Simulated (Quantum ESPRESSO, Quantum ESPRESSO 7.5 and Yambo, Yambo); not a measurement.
# HfS2 (P-3m1): G0W0 on several meshes in Yambo

How does the mesh move the gap of HfS2 (P-3m1)?

Program: Quantum ESPRESSO 7.5 and Yambo 5.3.0. Level of theory: PBE and many-body steps on it, plane waves. Results are calculated unless marked as measured.

### Step 1. The starting structure

The structure is trigonal, space group P-3m1 (No. 164). The conventional cell has a = 3.635 Å, b = 3.635 Å, c = 5.850 Å, α = 90.00°, β = 90.00°, γ = 120.00°. Nearest to Hf lie 6 S at 2.55 Å. Nearest to S lie 3 Hf at 2.55 Å. Farther neighbours and most contacts between anions are not listed.

Geometry: measured lattice (from a paper); atoms relaxed with PBE; the structure entry is the Materials Project's. The runs that relaxed it are not among those shown. Spin-orbit coupling is left out unless a step names it.

### Step 2. Empty states on the mesh, 6×6×4 mesh, 291 bands

This step: Quantum ESPRESSO 7.5; DFT, PBE, plane waves, norm-conserving pseudopotentials.

The sums over transitions need many empty states on a uniform mesh; this step solves for them.

The input, pw.in:

```
&control
  calculation = 'nscf'
  prefix = 'x'
  outdir = 'o'
  pseudo_dir = 'pseudo'
/
&system
  ibrav = 0
  nat = 3
  ntyp = 2
  ecutwfc = 50.0
  nbnd = 291
  force_symmorphic = .true.
/
&electrons
  conv_thr = 1e-9
  electron_maxstep = 80
  diago_full_acc = .true.
  diago_thr_init = 5e-6
/
ATOMIC_SPECIES
  Hf 178.49 Hf.upf
  S 32.06 S.upf
CELL_PARAMETERS angstrom
  3.6349998021 0.0000000459 0.0000000000
  -1.8174999408 3.1480021484 0.0000000000
  0.0000000000 0.0000000000 5.8500000000
ATOMIC_POSITIONS crystal
  Hf 0.0000000000 0.0000000000 0.0000000000
  S 0.6666666667 0.3333333333 0.7533873486
  S 0.3333333333 0.6666666667 0.2466126514
K_POINTS automatic
  6 6 4 0 0 0
```

Started as:

```bash
$ OMP_NUM_THREADS=1 mpirun -n 4 pw.x -nk 4 -in pw.in > pw.out
```

What it wrote:

```text
Program PWSCF v.7.5 starts

     This program is part of the open-source Quantum ESPRESSO suite
     for quantum simulation of materials; please cite
         "P. Giannozzi et al., J. Phys.:Condens. Matter 21 395502 (2009);
         "P. Giannozzi et al., J. Phys.:Condens. Matter 29 465901 (2017);
         "P. Giannozzi et al., J. Chem. Phys. 152 154105 (2020);
     in publications or presentations arising from this work. More details at

     Atomic positions and unit cell read from directory:
     o/x.save/

     Message from routine setup:
[...]
k = 0.0000 0.0000-0.3107 (  2688 PWs)   bands (ev):

[...]
54.3850  54.3850  55.1506  55.3319  55.6667  55.6667  56.7586  57.5501
     [... 25 further rows ...]
   140.8280 142.0896 142.6943 143.1139 143.1139 144.3970 144.3970 144.9966
   145.4920 145.6118 145.6118

          k =-0.0000 0.1925 0.0000 (  2707 PWs)   bands (ev):

     [... further k-points ...]

     highest occupied, lowest unoccupied level (ev):     7.3612    8.3855

     XML data file, pseudopotentials, collected wavefunctions

=------------------------------------------------------------------------------=
   JOB DONE.
=------------------------------------------------------------------------------=
```

It took 88 s on 4 MPI ranks of Intel Xeon Platinum 8259CL at 2.50GHz (Skylake/Cascade Lake), shared host; peak memory 0.53 GiB; 5.9 min of CPU time.

Numbers from this step:

```yaml
gap: 1.024 eV
k_of_the_valence_top: 0, 0, 0
k_of_the_conduction_bottom: 0, -0.5, -0.5
least_direct_gap: 1.903 eV
k_points_computed: 24
lowest_point_of_the_top_converged_band_above_the_valence_top: 137.4986 eV
```

On this mesh the gap is 1.024 eV.

The density comes from a self-consistent run that is not shown.

### Step 3. Conversion and set-up

This step: Yambo 5.3.0; conversion and set-up on PBE, plane waves, norm-conserving pseudopotentials.

The states are converted to the many-body program's format and the q mesh is built.

Started as:

```bash
$ (cd o/x.save; p2y > p2y.log; mv SAVE ../..); yambo > setup.log
```

What it wrote:

```text
 Yambo, version 5.3.0

 [02] CORE Variables Setup
 =========================

  [02.01] Unit cells
  ==================

  Cell kind             :  HCP
  Atoms in the cell     :  Hf  S
  number of Hf atoms    :  1
  number of S  atoms    :  2

  List of atomic masses
  Mass of Hf    :  178.4900
  Mass of S     :  32.06000

  List of atomic coordinates    : [cc]
  Hf1       :  0.000000  0.000000  0.000000  order 1
  S1       :  3.434577  1.982954  8.328620  order 2
  S2       : -0.504212E-7   3.96591      2.72628     order 3

[...]
Q [ 1]         [rlu]:  0.000000  0.000000  0.000000
 Q [ 2]         [rlu]:  0.000000  0.000000  0.250000
 Q [ 3]         [rlu]:  0.000000  0.000000 -0.500000
[...]
Q [ 8]         [rlu]:  0.19402E-17  0.33333      0.25000
 Q [ 9]         [rlu]:  0.19402E-17  0.33333     -0.50000
 Q [10]         [rlu]: -0.29102E-17 -0.50000       0.0000
     [... 12 further rows ...]
 Q [23]         [rlu]:  0.19402E-17  0.33333     -0.25000
 Q [24]         [rlu]: -0.166667  0.500000 -0.250000

  [03.01] X indexes
  =================

   [03.01.01] Sigma indexes
   ========================

 [06] Game Over & Game summary
```

### Step 4. 6×6×4

G0W0 replaces the xc potential by the self-energy, built once from these orbitals. Only a window of levels is corrected, while the sums run over the empty bands that the input names.

This step: G0W0 on PBE, plane waves, norm-conserving pseudopotentials.

The input, gw2.in:

```
HF_and_locXC
gw0
dyson
ppa
em1d
rim_cut
RandQpts= 1000000
RandGvec= 1 RL
EXXRLvcs= 50 Ry
VXCRLvcs= 200 Ry
Chimod= "HARTREE"
% BndsRnXp
 1 | 125 |
%
NGsBlkXp= 10 Ry
% LongDrXp
 1 | 1 | 1 |
%
% GbndRnge
 1 | 125 |
%
DysSolver= "n"
ExtendOut
PPAPntXp= 27.21138 eV
% QPkrange
 1 | 1 | 11 | 14 |
 12 | 12 | 11 | 14 |
 8 | 8 | 11 | 14 |
%
```

Started as:

```bash
$ OMP_NUM_THREADS=1 mpirun -n 4 yambo -F gw2.in -J gw2 -C gw2 > gw2.log
```

What it wrote:

```text
 Yambo, version 5.3.0

 [02] CORE Variables Setup
 =========================

  [... cell, symmetries and grids as in the set-up ...]

  [02.05] Energies & Occupations
  ==============================

  [X] === General ===
  [X] Electronic Temperature                        :  0.000000  0.000000 [eV K]
  [X] Bosonic    Temperature                        :  0.000000  0.000000 [eV K]
  [X] Finite Temperature mode                       : no
  [X] El. density                                   :  0.35852E+24 [cm-3]
  [X] Fermi Level                                   :  7.361181 [eV]

  [X] === Gaps and Widths ===
  [X] Conduction Band Min                           :  1.024320 [eV]
  [X] Valence Band Max                              :  0.000000 [eV]
  [X] Filled Bands                                  :  12
  [X] Empty Bands                                   :   13  291
  [X] Direct Gap                                    :  1.902512 [eV]
  [X] Direct Gap localized at k                     :   8
  [X] Indirect Gap                                  :  1.024320 [eV]
  [X] Indirect Gap between kpts                     :   1  12
  [X] Last valence band width                       :  1.966079 [eV]
  [X] 1st conduction band width                     :  1.693782 [eV]

 [03] Transferred momenta grid and indexing
 ==========================================

 IBZ Q-points                                      :  24
 BZ  Q-points                                      :  144

 K/Q-points units:
 rlu = crystal or reduced units; cc = cartesian coordinates; iku = interal k-units

 Q [ 1]         [rlu]:  0.000000  0.000000  0.000000
 Q [ 2]         [rlu]:  0.000000  0.000000  0.250000
 Q [ 3]         [rlu]:  0.000000  0.000000 -0.500000
 Q [ 4]         [rlu]:  0.97008E-18  0.16667       0.0000
 Q [ 5]         [rlu]:  0.97008E-18  0.16667      0.25000
 Q [ 6]         [rlu]:  0.97008E-18  0.16667     -0.50000
 Q [ 7]         [rlu]:  0.19402E-17  0.33333       0.0000
 Q [ 8]         [rlu]:  0.19402E-17  0.33333      0.25000
 Q [ 9]         [rlu]:  0.19402E-17  0.33333     -0.50000
 Q [10]         [rlu]: -0.29102E-17 -0.50000       0.0000
     [... 12 further rows ...]
 Q [23]         [rlu]:  0.19402E-17  0.33333     -0.25000
 Q [24]         [rlu]: -0.166667  0.500000 -0.250000

 [04] Coloumb potential Random Integration (RIM)
 ===============================================

  [04.01] RIM initialization
  ==========================

  * Diagonal components only detected *

  8 x (sBL volume)        :  0.030505 [a.u.]
  sBZ random points       :  1000000
  Points outside the sBZ  :   7994252
  RL volume               :  0.549095 [a.u.]
  Integrated volume       :  0.549490 [a.u.]

  [04.02] RIM integrals
  =====================

  Gamma point sphere radius             :  0.056677 [a.u.]
  Points outside the sphere             :   799596
  [Int_sBZ(q=0) 1/q^2]*(Vol_sBZ)^(-1/3) =:  7.696334
                                 should be <:  7.795600

  Summary of Coulomb integrals for non-metallic bands |Q|[au] RIM/Bare

  Q [1] 0.100000E-4 0.987267 * Q [2] 0.142091 0.997993
  Q [4] 0.176033 1.082887 * Q [5] 0.226224 1.046306
  Q [22] 0.226224 1.044877 * Q [3] 0.284181 1.005970
  Q [13] 0.304899 1.028800 * Q [6] 0.334285 1.011919
  Q [14] 0.336382 1.022188 * Q [7] 0.352067 1.021675
  Q [23] 0.379658 1.017251 * Q [8] 0.379658 1.017729
[...]
Q [18] 0.545594 1.007704 * Q [11] 0.546881 1.009394
  Q [12] 0.599707 1.006933 * Q [19] 0.609797 1.007673
  Q [20] 0.626133 1.007174 * Q [21] 0.672764 1.005630

 [WARNING] [Xp] User bands 1-125 break level degeneracy

 [05] Dipoles
 ============

  [05.01] Setup: observables and procedures
  =========================================

  [WARNING] [x,Vnl] slows the Dipoles computation. To neglect it rename the ns.kb_pp file

 [06] Dynamic Dielectric Matrix (PPA)
 ====================================

 [WR./gw2//ndb.pp]---------------------------------------------------------------
  Brillouin Zone Q/K grids (IBZ/BZ)                :   24  144   24  144
  RL vectors                                       :   3501 [WF]
  Coulomb cutoff potential                         : none
  Electronic Temperature                           :  0.000000 [K]
  Bosonic    Temperature                           :  0.000000 [K]
  PPA    diel. fun.  energies                      : Perdew, Burke & Ernzerhof(X)+Perdew, Burke & Ernzerhof(C)
  wavefunctions                                    : Perdew, Burke & Ernzerhof(X)+Perdew, Burke & Ernzerhof(C)
  Global Gauge                                     : length
  X matrix size                                    :  251
  X band range                                     :    1  125
  X e/h energy range                               : -1.000000 -1.000000 [eV]
  X Time ordering                                  : R
  X Hxc Kernel                                     : HARTREE
  X Drude frequency                                :  0.000000  0.000000
  X poles                                          :  100.0000 [o/o]
  RL vectors in the sum                            :   3501
  [r,Vnl] included                                 : yes
  Field direction                                  :  0.577350E-5  0.577350E-5  0.577350E-5
  BZ energy Double Grid                            : no
  BZ energy DbGd points                            : 0
  BZ Q point size factor                           : -1.000000
  X Optical Averaged directions                    : none

 [07] Local Exchange-Correlation + Non-Local Fock
 ================================================

 [VXC] Plane waves :  21577
 [EXS] Plane waves :  2731

 QP @ state[ 1 ] K range:  1  1
 QP @ state[ 1 ] b range:  11  14
 QP @ state[ 2 ] K range:   8   8
 QP @ state[ 2 ] b range:  11  14
 QP @ state[ 3 ] K range:  12  12
 QP @ state[ 3 ] b range:  11  14

 [xc] Functional : Perdew, Burke & Ernzerhof(X)+Perdew, Burke & Ernzerhof(C)
 [xc] LIBXC used to calculate xc functional
  PP Number of Atomic Species                      :  2
  NLCC RL compoments                               :  21577
  PP Number of Atomic Species                      :  2
  NLCC RL compoments                               :  21577

 [xc] E_xc :  -10.53219 [Ha]
      E_xc :  -21.06438 [Ry]

  Local XC kind (lXC) : Perdew, Burke & Ernzerhof(X)+Perdew, Burke & Ernzerhof(C)
  Non-Local XC kind (nlXC) : Hartree-Fock

  Corrections @ K [1] :  [eV]
 <11|nlXC|11> = -16.01664  0.13245E-17 <11|lXC|11> = -13.66741  0.000000
 <12|nlXC|12> = -15.85230 -0.87945E-17 <12|lXC|12> = -13.45462  0.000000
 <13|nlXC|13> = -7.973094 -0.48506E-18 <13|lXC|13> = -13.37318  0.000000
 <14|nlXC|14> = -7.973331  0.28443E-17 <14|lXC|14> = -13.37318  0.000000

  Corrections @ K [8] :  [eV]
 <11|nlXC|11> = -15.97020 -0.35864E-17 <11|lXC|11> = -13.28209  0.18882E-15
 <12|nlXC|12> = -15.91569  0.22877E-16 <12|lXC|12> = -13.28488  0.000000
[...]
Corrections @ K [12] :  [eV]
[...]
<12|nlXC|12> = -16.01541  0.32094E-17 <12|lXC|12> = -13.18379  0.000000
 <13|nlXC|13> = -7.829674  0.37779E-17 <13|lXC|13> = -12.33175  0.000000
 <14|nlXC|14> = -7.985028 -0.16061E-18 <14|lXC|14> = -14.61668  0.000000

 [08] Dyson equation: Newton solver
 ==================================

  [08.01] G0W0 (W PPA)
  ====================

  [  GW  ] Bands range     :    1  125
  [GW/PPA] G damping       :  0.100000 [eV]

  QP @ state[ 1 ] K range:  1  1
  QP @ state[ 1 ] b range:  11  14
  QP @ state[ 2 ] K range:   8   8
  QP @ state[ 2 ] b range:  11  14
  QP @ state[ 3 ] K range:  12  12
  QP @ state[ 3 ] b range:  11  14

   Sc/G bands                                       :    1  125
   Sc/G damping                                     :  0.100000 ev
   Sc bands terminator                              : no
   Sx RL components                                 :  2731

   QP @ state[ 1 ] K range                          :  1  1
   QP @ state[ 1 ] b range                          :  11  14
   QP @ state[ 2 ] K range                          :   8   8
   QP @ state[ 2 ] b range                          :  11  14
   QP @ state[ 3 ] K range                          :  12  12
   QP @ state[ 3 ] b range                          :  11  14
   GF energies kind                                 : Perdew, Burke & Ernzerhof(X)+Perdew, Burke & Ernzerhof(C)
   GF WF`s kind                                     : Perdew, Burke & Ernzerhof(X)+Perdew, Burke & Ernzerhof(C)
   Xs energies kind                                 : Perdew, Burke & Ernzerhof(X)+Perdew, Burke & Ernzerhof(C)
   Xs WF`s kind                                     : Perdew, Burke & Ernzerhof(X)+Perdew, Burke & Ernzerhof(C)

 [11] Game Over & Game summary
```

This step gave:

```yaml
g0w0_gap_on_the_points_computed: 2.135 eV
starting_gap_on_the_mesh: 1.024 eV
k_of_the_valence_top: 0, 0, 0
k_of_the_conduction_bottom: 0, -0.5, -0.5
least_direct_g0w0_gap_on_the_computed_points: 3.061 eV
z_at_the_valence_top: 0.7800
z_at_the_conduction_bottom: 0.8000
```

The gap on the mesh goes from 1.02 eV to 2.14 eV, a correction of +1.11 eV.

### Step 5. Empty states on the mesh, 3×3×2 mesh, 125 bands

This step: Quantum ESPRESSO 7.5; DFT, PBE, plane waves, norm-conserving pseudopotentials.

Changes to pw.in since step 2:

```diff
@@ -11,3 +11,3 @@
   ecutwfc = 50.0
-  nbnd = 291
+  nbnd = 125
   force_symmorphic = .true.
@@ -32,2 +32,2 @@
 K_POINTS automatic
-  6 6 4 0 0 0
+  3 3 2 0 0 0
```

Started as:

```bash
$ OMP_NUM_THREADS=1 mpirun -n 4 pw.x -nk 4 -in pw.in > pw.out
```

What it wrote:

```text
[banner, memory and clock lines left out]
Program PWSCF v.7.5 starts

     Atomic positions and unit cell read from directory:
     o/x.save/

     Message from routine setup:
     using ibrav=0 with symmetry is DISCOURAGED, use correct ibrav instead

     G-vector sticks info

     bravais-lattice index     =            0
     lattice parameter (alat)  =       6.8692  a.u.
     unit-cell volume          =     451.7435 (a.u.)^3
     number of atoms/cell      =            3
     number of atomic types    =            2
     number of electrons       =        24.00
[...]
[... 4 further rows ...]
[...]
77.6988  79.6021  79.6021  80.3911  80.3911

          k =-0.0000 0.3849 0.0000 (  2690 PWs)   bands (ev):

[...]
53.2281  53.3899  53.7977  55.3705  55.3730  55.4542  56.9079  57.9098
     [... 4 further rows ...]
    75.1527  75.4030  75.9581  76.2646  76.4118  76.8348  77.5385  77.5403
    78.2330  78.4074  78.7810  79.0350  79.8203

          k =-0.0000 0.3849-0.3107 (  2680 PWs)   bands (ev):

     [... further k-points ...]

     highest occupied, lowest unoccupied level (ev):     7.3612    8.6023

     XML data file, pseudopotentials, collected wavefunctions
```

It took 8.3 s on 4 MPI ranks; peak memory 0.34 GiB.

This step gave:

```yaml
gap: 1.241 eV
k_of_the_valence_top: 0, 0, 0
k_of_the_conduction_bottom: 0, 0.3333, -0.5
least_direct_gap: 1.922 eV
k_points_computed: 6
lowest_point_of_the_top_converged_band_above_the_valence_top: 72.2122 eV
```

On this mesh the gap is 1.241 eV.

[end of part 1 of 2]

[Paths, hosts, dates, memory and timing lines, banners, echoed tables and standing remarks are left out of the program output.]

[Logs are printed without paths, hosts, clocks, repeated set-up lines and the standing remarks that a program may print on its own settings, such as how far it seeks lower states.]

[Runs of the session that timed out or met a known fault of the program may be left out.]

[Hosts, paths, dates, database ids (printed as entryN), source tags and the programs' standing remarks are cut or masked in the printed files.]
